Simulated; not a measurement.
Entries from a set of simulations; values are calculated unless marked as measured.

**LaZn (Pm-3m): from the cell to its phonons**

The structure is cubic, space group Pm-3m (No. 221). Conventional cell: a = 3.688 Å, b = 3.688 Å, c = 3.688 Å, α = 90.00°, β = 90.00°, γ = 90.00°. La has 8 Zn at 3.19 Å nearest. Nearest to Zn lie 8 La at 3.19 Å. Farther neighbours are not listed.

```
La Zn
1.0
     3.68809    0.00000    0.00000
     0.00000    3.68809    0.00000
     0.00000    0.00000    3.68809
La Zn
1 1
Cartesian
  1.8440 1.8440 1.8440
  0.0000 0.0000 0.0000
```

```
method                                                  : DFT PBEsol, scalar-relativistic, plane waves, PAW; PAW set soft_1
program                                                 : unnamed code
settings of one run                                     : cutoff 420 eV, 12×12×12 k-mesh, 4×4×4 q-mesh, Methfessel-Paxton occupations, smearing width 0.2 eV, PAW set soft 1
cost                                                    : 4 runs, 8.4 min in all on 4 threads of Arm Neoverse V1, shared host (the runs of this entry)
notes                                                   : The program’s warnings: vibrations at or below zero. With no gap, or one that is small against the smearing, the frequencies hang on the k mesh and the smearing, most of all near Kohn anomalies. The phonon runs are without spin polarisation, although the cell has an odd electron count. Spin-orbit coupling is left out, which can matter for the heavy elements here. The PAW files were made for PBE and serve the other functionals too. These are harmonic frequencies at zero temperature: anharmonic shifts, linewidths and thermal expansion are left out.
space group after relaxation (within 0.01 Å)            : Pm-3m
volume per atom                                         : 25.1 Å³
electronic character                                    : no gap on this mesh
highest optical mode at the zone centre (no LO-TO term) : 121 cm⁻¹
lowest optical zone-centre mode                         : 121 cm⁻¹
lowest mode on the q mesh (acoustic modes at Γ apart)   : -12.7 cm⁻¹
highest frequency on the path or at a solved wavevector : 136 cm⁻¹
imaginary modes on the 4×4×4 q mesh                     : yes
```

Modes are clearly imaginary (beyond 10i cm⁻¹) at 1 of the 10 irreducible wavevectors, most at q = (0, -0.5, -0.5) (12.7i cm⁻¹), so this structure is not a minimum of the energy. The optical modes at Γ form one degenerate level at 121 cm⁻¹.

[Logs are printed without paths, hosts, clocks, repeated set-up lines and the standing remarks that a program may print on its own settings, such as how far it seeks lower states.]

[Hosts, paths, dates, database ids (printed as entryN), source tags and the programs' standing remarks are cut or masked in the printed files.]
